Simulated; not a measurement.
# BP (F-43m): Sb_B, q = +1

Wanted: the geometry of Sb_B at charge +1 in BP (F-43m), and the states that it brings. We take a cell of 54 host atoms with 1 B taken out and 1 Sb put in.

Main program and level: unnamed code; plane-wave PAW DFT, r2SCAN; relaxation and single points of a defect supercell at fixed charge in a uniform background.

**1. The structure**

The cell holds 54 atoms: 26 B, 27 P and 1 Sb. Its edges and angles: a = 9.623 Å, b = 9.623 Å, c = 9.623 Å, α = 60.0°, β = 60.0°, γ = 60.0°. It derives from BP (space group F-43m). Nearest the centre at fractional (0.667, 0.333, 0.667): Sb47 at 0.00 Å, P22 at 1.96 Å, P40 at 1.96 Å, P24 at 1.96 Å, P28 at 1.96 Å, B41 at 3.21 Å, B35 at 3.21 Å, B29 at 3.21 Å. The cell carries charge +1.

Structure file:

```xyz
54
Lattice="0.0000 6.8046 6.8046 6.8046 0.0000 6.8046 6.8046 6.8046 0.0000" Properties=species:S:1:pos:R:3 pbc="T T T"
B     0.0000    0.0000    0.0000
P     3.4023    3.4023    3.4023
B     2.2682    2.2682    0.0000
P     5.6705    5.6705    3.4023
B     4.5364    4.5364    0.0000
P     7.9386    7.9386    3.4023
B     2.2682    0.0000    2.2682
P     5.6705    3.4023    5.6705
B     4.5364    2.2682    2.2682
P     7.9386    5.6705    5.6705
B     6.8046    4.5364    2.2682
P    10.2068    7.9386    5.6705
B     4.5364    0.0000    4.5364
P     7.9386    3.4023    7.9386
B     6.8046    2.2682    4.5364
P    10.2068    5.6705    7.9386
B     9.0727    4.5364    4.5364
P    12.4750    7.9386    7.9386
B     0.0000    2.2682    2.2682
P     3.4023    5.6705    5.6705
B     2.2682    4.5364    2.2682
P     5.6705    7.9386    5.6705
B     4.5364    6.8046    2.2682
P     7.9386   10.2068    5.6705
B     2.2682    2.2682    4.5364
P     5.6705    5.6705    7.9386
B     4.5364    4.5364    4.5364
P     7.9386    7.9386    7.9386
B     6.8046    6.8046    4.5364
P    10.2068   10.2068    7.9386
B     4.5364    2.2682    6.8046
P     7.9386    5.6705   10.2068
B     6.8046    4.5364    6.8046
P    10.2068    7.9386   10.2068
B     9.0727    6.8046    6.8046
P    12.4750   10.2068   10.2068
B     0.0000    4.5364    4.5364
P     3.4023    7.9386    7.9386
B     2.2682    6.8046    4.5364
P     5.6705   10.2068    7.9386
B     4.5364    9.0727    4.5364
P     7.9386   12.4750    7.9386
B     2.2682    4.5364    6.8046
P     5.6705    7.9386   10.2068
B     4.5364    6.8046    6.8046
P     7.9386   10.2068   10.2068
Sb    6.8046    9.0727    6.8046
P    10.2068   12.4750   10.2068
B     4.5364    4.5364    9.0727
P     7.9386    7.9386   12.4750
B     6.8046    6.8046    9.0727
P    10.2068   10.2068   12.4750
B     9.0727    9.0727    9.0727
P    12.4750   12.4750   12.4750
```

The host's dielectric constants go in as inputs: 9.31 for the electrons alone, 9.42 with the ions, computed on the host (DFPT, PBEsol, on the r2SCAN cell), and a cell off the functional's own equilibrium shifts the ionic part.

The cell's shortest repeat is 9.6 Å.

Spin is on, and the cell's moment is fixed at 1 μB.

**2. Relaxation, r2SCAN**

Each atom starts 0.05 Å or so off its site in a random direction: a symmetric start keeps its symmetry, and would miss off-centre moves and Jahn–Teller distortions. Forces are taken on a 2×2×2 shifted mesh. The cell holds 1 electron fewer than the neutral one, with a uniform background that keeps it neutral on the whole. The electron count is odd, so at least one spin is unpaired; this run locks the moment at 1 μB.

qp1_M1.relax/input.yaml reads:

```yaml
crystal:
  lattice:
    - [0.0, 2.26818541, 2.26818541]
    - [2.26818541, 0.0, 2.26818541]
    - [2.26818541, 2.26818541, 0.0]
  atoms:
    - { symbol: B, position: [0.0, 0.0, 0.0] }
    - { symbol: P, position: [0.75, 0.75, 0.75] }
  supercell: [3, 3, 3]
  defects: [{ substitution: { at: 46, symbol: Sb } }]
total_charge: 1
basis:
  ecutwfc: 500
  xc_grid: 2
hamiltonian:
  xc: r2scan
  pseudopotentials: { kind: paw, paw: { folder: soft_1 } }
kpoints:
  mp_grid: { grid: [2, 2, 2], shift: [0.5, 0.5, 0.5] }
magnetization:
  spin_polarized: true
  initial_magnetization: 1
  spin_locking: { lock_magnetization: hard }
scf:
  occupations: { method: fixed }
  max_iter: 100
output:
  forces: true
  charged_corrections: { epsilon: 9.31, static_epsilon: 9.42 }
relax:
  f_tol: 0.02
  max_steps: 80
  random_displacement: { amplitude: 0.05, seed: 2411 }
checkpoint:
  write: "../qp1_M1.relax.run"
  compress: false
  write_wavefunctions: true
  write_every: 100000
```

On the command line:

```console
$ dft run input.yaml --threads 4 --pin off --max-ram 7536MiB --backend cpu --events-out ev --progress --plain --runs-dir out
```

Numbers of over 12 decimals in the logs are rounded to 6 here.

Output:

```text
[... repeated set-up lines and file paths are left out, and long positions are rounded to six places ...]
Warning: This run holds its total moment fixed (magnetization.spin_locking.lock_magnetization: hard) and mixes its density by anderson or broyden (scf.mixing.algorithm, typed or taken by auto). [...]
Engine: dft, x86_64-unknown-linux-gnu
Pseudopotentials: kind: paw
Pseudopotential: B, paw, valence charge 3, recommended cutoff 500 eV (meta_gga), soft_1/B.paw
Pseudopotential: P, paw, valence charge 5, recommended cutoff 500 eV (meta_gga), soft_1/P.paw
Pseudopotential: Sb, paw, valence charge 15, recommended cutoff 500 eV (meta_gga), soft_1/Sb.paw
Functional definition: r2SCAN
  parameter k0 = 0.174
  parameter k1 = 0.065
  parameter a1 = 4.9479
  exchange = r2scan_x(k0 = k0, k1 = k1, a1 = a1)
  correlation = r2scan_c
Crystal: 54 atoms, lattice volume = 630.129 Å³
Basis set: ecut = 500 eV, 16049 PW (Γ), exchange–correlation on 144×144×144 points (8 copies of the dense FFT grid, shifted against one another)
Bands: 168, of which v1, the nominal top of the filled ones, is band 114 counted from 1 (113 counted from 0)
Symmetry: 1 space group operations
k-points: 4 of 8 (time reversal used)
Non-local potential: B, projectors of the file, l = 0: 2, l = 1: 2, l = 2: 1
Non-local potential: P, projectors of the file, l = 0: 2, l = 1: 2, l = 2: 1
Non-local potential: Sb, projectors of the file, l = 0: 2, l = 1: 2, l = 2: 2, l = 3: 1
PAW form: soft (Blöchl's): semilocal exchange-correlation on the pseudo side does not see the compensation charge
PAW frozen core: B, regenerated for the run's functional (the file was generated under x = pbe(κ = 0.804, μ = 0.219515), c = pbe(β = 0.066725))
PAW frozen core: P, regenerated for the run's functional (the file was generated under x = pbe(κ = 0.804, μ = 0.219515), c = pbe(β = 0.066725))
PAW frozen core: Sb, regenerated for the run's functional (the file was generated under x = pbe(κ = 0.804, μ = 0.219515), c = pbe(β = 0.066725))
PAW one-centre angular grid: B, 302 points (default); XC on 223 of its mesh's 2233 points in the sphere
PAW one-centre angular grid: P, 302 points (default); XC on 160 Gauss nodes
PAW one-centre angular grid: Sb, 590 points (default); XC on 160 Gauss nodes
Initial density: superposition of atomic densities (chi_scale 0.1, normalization cell)
Starting moments: Σ|m| = 1 μB on 54 of 54 sites
Initial wavefunctions: pseudopotential atomic-orbital guess
Functional: x = r2scan, c = r2scan; τ floored in thin density (d = 2e-4 eV/Å³)
SCF iter   1: F=—  HF=-31096.255009 eV  |F-HF|=—  |Δ(HF+E_count)|=         —  Δρ=4.29e-2 (↑4.24e-2 ↓4.29e-2)  dr2=5.06e1  dr2_τ=1.39e0  dr2_m=3.37e-3  M=1.000 μB ∫|m|=1.000 μB  β_m=1.20  ethr=3.10e-3  ⟨swp⟩=7.4  Hψ=5379  notcnv=0  defer=405
preconditioner: auto → Resta (q_TF=auto, 2.301 Å⁻¹)  ε∞=4.4  [insulator: Δε(μ)=0.011 eV  Ē_g=11.747 eV  n_scr=136 (ndim 8)  ℏωp=21.8 eV  f_vac=0.000  ε∞_Penn≈4.4]
spin=Collinear: Resta preconditioning applied to the charge; magnetization (m = ρ↑ − ρ↓) channel mixes plain (no charge-response kernel on spin).
SCF iter   2: F=—  HF=-31089.623707 eV  |F-HF|=—  |Δ(HF+E_count)|=    6.63e0  Δρ=2.96e-2 (↑2.96e-2 ↓2.96e-2)  dr2=2.28e1  dr2_τ=4.97e-2  dr2_m=3.00e-4  M=1.000 μB ∫|m|=1.009 μB  β_m=1.20  ethr=3.10e-3  ⟨swp⟩=3.0  Hψ=2096  notcnv=0  defer=417  κ⁻¹=1.0e0(r=1)
SCF iter   3: F=—  HF=-31086.339327 eV  |F-HF|=—  |Δ(HF+E_count)|=    3.28e0  Δρ=1.05e-2 (↑1.05e-2 ↓1.05e-2)  dr2=2.59e0  dr2_τ=9.78e-3  dr2_m=7.86e-5  M=1.000 μB ∫|m|=1.037 μB  β_m=1.20  ethr=3.10e-3  ⟨swp⟩=3.8  Hψ=1939  notcnv=0  defer=415  κ⁻¹=6.0e-2(r=2)
SCF iter   4: F=—  HF=-31086.238127 eV  |F-HF|=—  |Δ(HF+E_count)|=   1.01e-1  Δρ=5.14e-3 (↑5.14e-3 ↓5.14e-3)  dr2=7.23e-1  dr2_τ=1.87e-3  dr2_m=2.08e-5  M=1.000 μB ∫|m|=1.037 μB  β_m=1.20  ethr=1.14e-3  ⟨swp⟩=3.0  Hψ=2184  notcnv=0  defer=418  κ⁻¹=7.4e-3(r=3)
SCF iter   5: F=—  HF=-31086.207041 eV  |F-HF|=—  |Δ(HF+E_count)|=   3.11e-2  Δρ=1.01e-3 (↑1.01e-3 ↓9.94e-4)  dr2=2.06e-2  dr2_τ=4.55e-4  dr2_m=3.27e-5  M=1.000 μB ∫|m|=1.030 μB  β_m=1.20  ethr=3.19e-4  ⟨swp⟩=3.6  Hψ=1664  notcnv=0  defer=420  κ⁻¹=1.8e-4(r=4)
SCF iter   6: F=—  HF=-31086.211326 eV  |F-HF|=—  |Δ(HF+E_count)|=   4.29e-3  Δρ=7.84e-4 (↑7.83e-4 ↓7.84e-4)  dr2=8.85e-3  dr2_τ=1.94e-4  dr2_m=2.14e-6  M=1.000 μB ∫|m|=1.032 μB  β_m=1.20  ethr=9.08e-6  ⟨swp⟩=3.0  Hψ=1983  notcnv=0  defer=420  κ⁻¹=1.2e-4(r=5)
SCF iter   7: F=—  HF=-31086.215215 eV  |F-HF|=—  |Δ(HF+E_count)|=   3.89e-3  Δρ=2.29e-4 (↑2.23e-4 ↓2.29e-4)  dr2=1.09e-3  dr2_τ=1.45e-5  dr2_m=3.98e-6  M=1.000 μB ∫|m|=1.034 μB  β_m=1.20  ethr=3.90e-6  ⟨swp⟩=2.9  Hψ=2187  notcnv=0  defer=420  κ⁻¹=8.5e-6(r=6)
SCF iter   8: F=—  HF=-31086.215426 eV  |F-HF|=—  |Δ(HF+E_count)|=   2.12e-4  Δρ=1.47e-4 (↑1.47e-4 ↓1.45e-4)  dr2=3.06e-4  dr2_τ=3.52e-6  dr2_m=1.42e-6  M=1.000 μB ∫|m|=1.033 μB  β_m=1.20  ethr=4.80e-7  ⟨swp⟩=2.1  Hψ=1866  notcnv=0  defer=420  κ⁻¹=5.9e-6(r=7)
SCF iter   9: F=—  HF=-31086.215583 eV  |F-HF|=—  |Δ(HF+E_count)|=   1.56e-4  Δρ=2.23e-5 (↑2.23e-5 ↓2.18e-5)  dr2=7.13e-6  dr2_τ=2.28e-7  dr2_m=3.22e-7  M=1.000 μB ∫|m|=1.033 μB  β_m=1.20  ethr=1.35e-7  ⟨swp⟩=2.5  Hψ=1881  notcnv=0  defer=420  κ⁻¹=4.3e-7(r=8)
SCF iter  10: F=-31086.215580 eV  HF=-31086.215583 eV  |F-HF|=3.35e-6  |Δ(HF+E_count)|=   3.65e-7  Δρ=1.15e-5 (↑1.11e-5 ↓1.15e-5)  dr2=2.26e-6  dr2_τ=1.53e-7  dr2_m=1.89e-8  M=1.000 μB ∫|m|=1.033 μB  ethr=3.14e-9  ⟨swp⟩=4.6  Hψ=4061  notcnv=0
SCF 1 converged in 10 iterations: F = -31086.215580 eV  dr2 = 2.26e-6
  greatest PAW one-centre occupation: 0.995 electrons in one spin orbital (limit 2), on the Sb atom at site 46 (counted from 0), in its partial waves of l = 2
relax step   1: F+E_penalty+E_count = -31086.21557968 eV  Δ(F+E_penalty+E_count) = +0.000e0 eV  max|allowed force component| = 1.154e1 eV/Å  Δτ_max = 0.0000 Å  (10 SCF iters, dr2 threshold 1.00e-5 eV, accepted)
[... the SCF cycles and remarks between the steps are left out from here to the last step ...]
relax step   2: F+E_penalty+E_count = -31094.29439737 eV  Δ(F+E_penalty+E_count) = -8.079e0 eV  max|allowed force component| = 4.147e0 eV/Å  Δτ_max = 0.1989 Å  (8 SCF iters, dr2 threshold 1.00e-4 eV, accepted)
relax step   3: F+E_penalty+E_count = -31097.01517787 eV  Δ(F+E_penalty+E_count) = -2.721e0 eV  max|allowed force component| = 2.599e-1 eV/Å  Δτ_max = 0.1894 Å  (8 SCF iters, dr2 threshold 1.00e-4 eV, accepted)
relax step   4: F+E_penalty+E_count = -31097.06103070 eV  Δ(F+E_penalty+E_count) = -4.585e-2 eV  max|allowed force component| = 5.755e-2 eV/Å  Δτ_max = 0.0214 Å  (8 SCF iters, dr2 threshold 4.22e-6 eV, accepted)
SCF iter   1: F=—  HF=-31097.062414 eV  |F-HF|=—  |Δ(HF+E_count)|=         —  Δρ=1.33e-4 (↑1.31e-4 ↓1.33e-4)  dr2=4.49e-4  dr2_τ=4.54e-5  dr2_m=4.32e-7  M=1.000 μB ∫|m|=1.054 μB  β_m=1.20  ethr=2.16e-6  ⟨swp⟩=5.0  Hψ=2713  notcnv=0  defer=419
SCF iter   2: F=—  HF=-31097.062517 eV  |F-HF|=—  |Δ(HF+E_count)|=   1.03e-4  Δρ=9.56e-5 (↑9.53e-5 ↓9.56e-5)  dr2=2.06e-4  dr2_τ=2.82e-7  dr2_m=1.77e-8  M=1.000 μB ∫|m|=1.054 μB  β_m=1.20  ethr=1.98e-7  ⟨swp⟩=2.8  Hψ=1916  notcnv=0  defer=419  κ⁻¹=1.0e0(r=1)
SCF iter   3: F=—  HF=-31097.062483 eV  |F-HF|=—  |Δ(HF+E_count)|=   3.45e-5  Δρ=4.35e-5 (↑4.35e-5 ↓4.34e-5)  dr2=3.65e-5  dr2_τ=7.63e-8  dr2_m=1.14e-8  M=1.000 μB ∫|m|=1.054 μB  β_m=1.20  ethr=9.09e-8  ⟨swp⟩=2.0  Hψ=1373  notcnv=0  defer=419  κ⁻¹=1.6e-1(r=2)
SCF iter   4: F=—  HF=-31097.062285 eV  |F-HF|=—  |Δ(HF+E_count)|=   1.98e-4  Δρ=1.58e-5 (↑1.58e-5 ↓1.56e-5)  dr2=7.31e-6  dr2_τ=1.19e-8  dr2_m=2.03e-9  M=1.000 μB ∫|m|=1.054 μB  β_m=1.20  ethr=1.61e-8  ⟨swp⟩=2.0  Hψ=1577  notcnv=0  defer=412  κ⁻¹=7.3e-3(r=3)
SCF iter   5: F=—  HF=-31097.062286 eV  |F-HF|=—  |Δ(HF+E_count)|=   1.33e-7  Δρ=5.03e-6 (↑4.88e-6 ↓5.03e-6)  dr2=5.60e-7  dr2_τ=2.22e-9  dr2_m=4.64e-9  M=1.000 μB ∫|m|=1.054 μB  β_m=1.20  ethr=3.22e-9  ⟨swp⟩=2.1  Hψ=1642  notcnv=0  defer=412  κ⁻¹=6.6e-4(r=4)
SCF iter   6: F=—  HF=-31097.062286 eV  |F-HF|=—  |Δ(HF+E_count)|=   8.93e-8  Δρ=2.59e-6 (↑2.48e-6 ↓2.59e-6)  dr2=1.70e-7  dr2_τ=6.84e-10  dr2_m=5.85e-10  M=1.000 μB ∫|m|=1.054 μB  β_m=1.20  ethr=2.47e-10  ⟨swp⟩=2.2  Hψ=1705  notcnv=0  defer=412  κ⁻¹=2.4e-4(r=5)
SCF iter   7: F=—  HF=-31097.062286 eV  |F-HF|=—  |Δ(HF+E_count)|=   1.43e-8  Δρ=8.86e-7 (↑8.18e-7 ↓8.86e-7)  dr2=1.37e-8  dr2_τ=1.29e-10  dr2_m=4.25e-10  M=1.000 μB ∫|m|=1.054 μB  β_m=1.20  ethr=4.41e-11  ⟨swp⟩=4.5  Hψ=4061  notcnv=0  κ⁻¹=4.4e-5(r=6)
SCF iter   8: F=-31097.062286 eV  HF=-31097.062286 eV  |F-HF|=1.09e-10  |Δ(HF+E_count)|=   4.92e-9  Δρ=4.32e-7 (↑4.27e-7 ↓4.32e-7)  dr2=4.16e-9  dr2_τ=2.95e-11  dr2_m=5.96e-11  M=1.000 μB ∫|m|=1.054 μB  ethr=6.02e-12  ⟨swp⟩=3.0  Hψ=3015  notcnv=0
SCF 5 converged in 8 iterations: F = -31097.062286 eV  dr2 = 4.16e-9
relax step   5: F+E_penalty+E_count = -31097.06228562 eV  Δ(F+E_penalty+E_count) = -1.255e-3 eV  max|allowed force component| = 1.685e-2 eV/Å  Δτ_max = 0.0027 Å  (8 SCF iters, accepted)
NSCF: frozen V_eff on 4 k-points
the band table was solved once a step of the walk had ended and its energy, with any forces and stress, was formed, with the checks that follow a solve (8197 applications of the Hamiltonian). They found nothing against the state; [...]
iter 1 solved again at ethr=1.84e-12 eV; its pass at ethr=3.10e-3 eV (dr2=4.18e-9 eV) is discarded
SCF iter   1: F=—  HF=-31097.062286 eV  |F-HF|=—  |Δ(HF+E_count)|=         —  Δρ=4.32e-7 (↑4.27e-7 ↓4.32e-7)  dr2=4.18e-9  dr2_τ=2.96e-11  dr2_m=6.06e-11  M=1.000 μB ∫|m|=1.054 μB  β_m=1.20  ethr=1.84e-12  ⟨swp⟩=2.5  Hψ=4613  notcnv=0
SCF iter   2: F=-31097.062286 eV  HF=-31097.062286 eV  |F-HF|=3.60e-10  |Δ(HF+E_count)|=  1.60e-10  Δρ=3.14e-7 (↑3.06e-7 ↓3.14e-7)  dr2=2.19e-9  dr2_τ=1.44e-11  dr2_m=5.22e-12  M=1.000 μB ∫|m|=1.054 μB  ethr=1.84e-12  ⟨swp⟩=2.0  Hψ=2282  notcnv=0
SCF 6 converged in 2 iterations: F = -31097.062286 eV  dr2 = 2.19e-9
NSCF: frozen V_eff on 4 k-points
the band table was solved once a step of the walk had ended and its energy, with any forces and stress, was formed, with the checks that follow a solve (4957 applications of the Hamiltonian). They found nothing against the state; [...]
SCF converged after 2 iterations
Stability not checked: this state was not tested for a lower state beside it, because the mixer in use, unlike msr1, does not test its closes by its own steps (another_mixer; see scf.mixing.algorithm and scf.lower_state_search)
Magnetization: 1.0000 μB (114.0000 up, 113.0000 down)
Absolute magnetization: 1.0502 μB (∫|ρ↑−ρ↓|, with the PAW one-centre terms)
Spin contamination: 0.0021 ħ² per cell (⟨S²⟩ above its minimum at these occupations)
Per-site moments (μB) at R_I (Å): [(0.00381759, 0.808124), (0.00538509, 0.794462), (0.00362892, 0.807894), [... 51 left out ...]
Free energy (F): -31097.062286 eV
Harris-Foulkes:  -31097.062286 eV  (|F-HF|=3.60e-10)
Internal energy: -31097.062286 eV  (E = F + TS)
E sigma→0 (E₀):  -31097.062286 eV
Fermi energy:    10.999939 (↑ 10.999939, ↓ 9.504918) eV
--- Per-component energies (eV) ---
  E_band       = 402.216642
  E_kinetic    = 3389.850399
  E_local      = -3511.208150  (includes V_loc(G=0)·N_el)
  E_nonlocal   = 1435.083433
  E_hartree    = 1298.690908
  E_xc         = -2800.463901
  E_vxc        = -2998.133746  (∫ρ·V_xc dr)
  E_paw        = -21922.354789  (= ΣΔE_a)
  E_vpaw       = -647.784942  (= ΣTr[D̂ρ^β])
  E_aug_tail   = 0.000052  (compensation charges beyond the density's cutoff)
  E_vtau       = 137.027675  (kinetic-family band-sum trace: ∫τ·v_τ [+ j·A + Jᵃ·Aᵃ] dr)
  E_ewald      = -8984.234056
  E_core_change = -2.426181  (= ΣΔE_core)
  E_smearing   = -0.000000  (= −TS)
  E_closure    = -0.000000  (closes the sum)
  E_deformation_potential = 16.750506  (in the stress; not in F)
  Σ components = -31097.062286   (vs F -31097.062286, Δ=0.00e0)
--- Forces (eV/Å), atoms counted from 1 ---
  atom   1  B      0.00211586     0.00147130     0.00064875
  atom   2  P      0.00178729     0.00368914     0.00334011
  [... 19 atoms left out ...]
  atom  22  P      0.00040449     0.01012676     0.00108784
  [... 1 atom left out ...]
  atom  24  P      0.00721226     0.01514625    -0.01241703
  atom  25  B     -0.00028858     0.00180408    -0.00268673
  [... 2 atoms left out ...]
  atom  28  P      0.00025696    -0.00518471     0.00291685
  atom  29  B     -0.01410109    -0.00469563    -0.00309856
  [... 5 atoms left out ...]
  atom  35  B      0.00022842    -0.00326396     0.00117060
  [... 4 atoms left out ...]
  atom  40  P     -0.01199254     0.00783629     0.00759147
  atom  41  B      0.00298180    -0.01368090     0.00299025
  [... 3 atoms left out ...]
  atom  45  B      0.00173043    -0.00206991    -0.00449806
  [... 1 atom left out ...]
  atom  47  Sb     0.00682048    -0.01686267     0.00088312
  [... 7 atoms left out ...]
  max |Σ_I F_I| component: 2.67e-3 eV/Å
--- Charged-cell corrections in eV (Makov–Payne, q = +1.000 e, ε = 9.420) ---
  F (periodic)     = -31097.062286  (uncorrected; the corrections below are reported, never added to it)
  E_corr1          = +0.257494  (monopole, q²α_M/2εL)
  F Makov-Payne    = -31096.804791  (F + E_corr1; no measured alignment; for a localised charge, not one spread in a band: unchecked)
  no potential alignment in this run, which stands beside a crystal: run the host's input off dft write-host-input, and read the two finished runs by dft place-levels (neither reads a slab, a wire or a sheet, whose cell leaves a vacuum)
--- Band table (eV; the first three rows and the last of 8) ---
  k-point 0 ↑: bands = ["-20.7286", "-20.7264", "-20.7262", "-20.6540", [... 160 left out ...] "16.0835", "16.1460", "16.1462", "17.1000"]
  k-point 1 ↑: bands = ["-20.7286", "-20.7264", "-20.7262", "-20.6540", [... 160 left out ...] "16.0484", "16.1477", "16.1513", "16.2455"]
  [... further k-points left out ...]
--- Relaxed structure (5 steps of the walk, 5 accepted, 0 SCFs on fresh bases) ---
  F+E_penalty+E_count = -31097.06228562 eV   max|allowed force component| = 1.685e-2 eV/Å
  atoms:
    - { symbol: B, position: [0.000293, -0.001127, 0.000426] }
    - { symbol: P, position: [0.249632, 0.249716, 0.249736] }
    [... 19 atoms left out ...]
    - { symbol: P, position: [0.568198, 0.234473, 0.568363] }
    [... 1 atom left out ...]
    - { symbol: P, position: [0.566917, 0.233192, 0.964307] }
    - { symbol: B, position: [0.326589, 0.333811, 0.004651] }
    [... 2 atoms left out ...]
    - { symbol: P, position: [0.566954, 0.630379, 0.567144] }
    - { symbol: B, position: [0.326831, 0.334019, 0.667953] }
    [... 5 atoms left out ...]
    - { symbol: B, position: [0.326632, 0.670693, 0.667754] }
    [... 4 atoms left out ...]
    - { symbol: P, position: [0.964419, 0.233082, 0.567036] }
    - { symbol: B, position: [0.667779, -0.006977, 0.667928] }
    [... 3 atoms left out ...]
    - { symbol: B, position: [0.667765, 0.333976, 0.326981] }
    [... 1 atom left out ...]
    - { symbol: Sb, position: [0.667579, 0.333412, 0.667453] }
    [... 7 atoms left out ...]
```

Elapsed: 4.5 min, on 4 threads of Intel Xeon Platinum 8488C (Sapphire Rapids), shared host; peak memory 3.7 GiB; 17 min of CPU time.

Relaxation path:

| step | energy less that of the first step (eV) | largest force component (eV/Å) |
| --- | --- | --- |
| 1 | 0.0000 | 11.5351 |
| 2 | -8.0788 | 4.1471 |
| 3 | -10.7996 | 0.2599 |
| 4 | -10.8455 | 0.0576 |
| 5 | -10.8467 | 0.0168 |

The atoms that moved most (Å, from the sites as typed, ahead of the random displacement, the mean shift of all atoms taken out):

| atom | dx | dy | dz | length |
| --- | --- | --- | --- | --- |
| P40 | -0.222 | 0.215 | 0.214 | 0.376 |
| P28 | 0.214 | -0.221 | 0.213 | 0.374 |
| P24 | 0.213 | 0.213 | -0.221 | 0.374 |
| P22 | -0.204 | -0.204 | -0.204 | 0.353 |
| B5 | -0.039 | 0.039 | -0.014 | 0.056 |
| B9 | -0.038 | -0.014 | 0.039 | 0.056 |
| B37 | -0.013 | 0.039 | -0.038 | 0.056 |
| B25 | 0.039 | -0.014 | -0.038 | 0.056 |

The largest force component ends at 0.0168 eV/Å, within the tolerance of 0.02 eV/Å. The energy fell by 10.85 eV, counted from the randomly displaced start.

Neighbours of Sb47 at the end:

| atom | distance (Å) |
| --- | --- |
| P40 | 2.332 |
| P24 | 2.333 |
| P28 | 2.333 |
| P22 | 2.337 |
| B11 | 3.244 |
| B43 | 3.245 |
| B53 | 3.245 |
| B5 | 3.261 |
| B9 | 3.261 |
| B37 | 3.262 |
| B51 | 3.262 |
| B25 | 3.263 |
| B35 | 3.263 |
| B41 | 3.272 |
| B45 | 3.273 |
| B29 | 3.274 |

[end of part 1 of 2]

[Logs are printed without paths, hosts, clocks, repeated set-up lines and the standing remarks that a program may print on its own settings, such as how far it seeks lower states.]

[Hosts, paths, dates, database ids (printed as entryN), source tags and the programs' standing remarks are cut or masked in the printed files.]

[A defect's name tells the site on which it was built; relaxed atoms can leave that site.]

[For some hosts the program warned that the k-mesh of the response run may be too coarse for force constants and the static dielectric constant; such warnings are not shown here.]
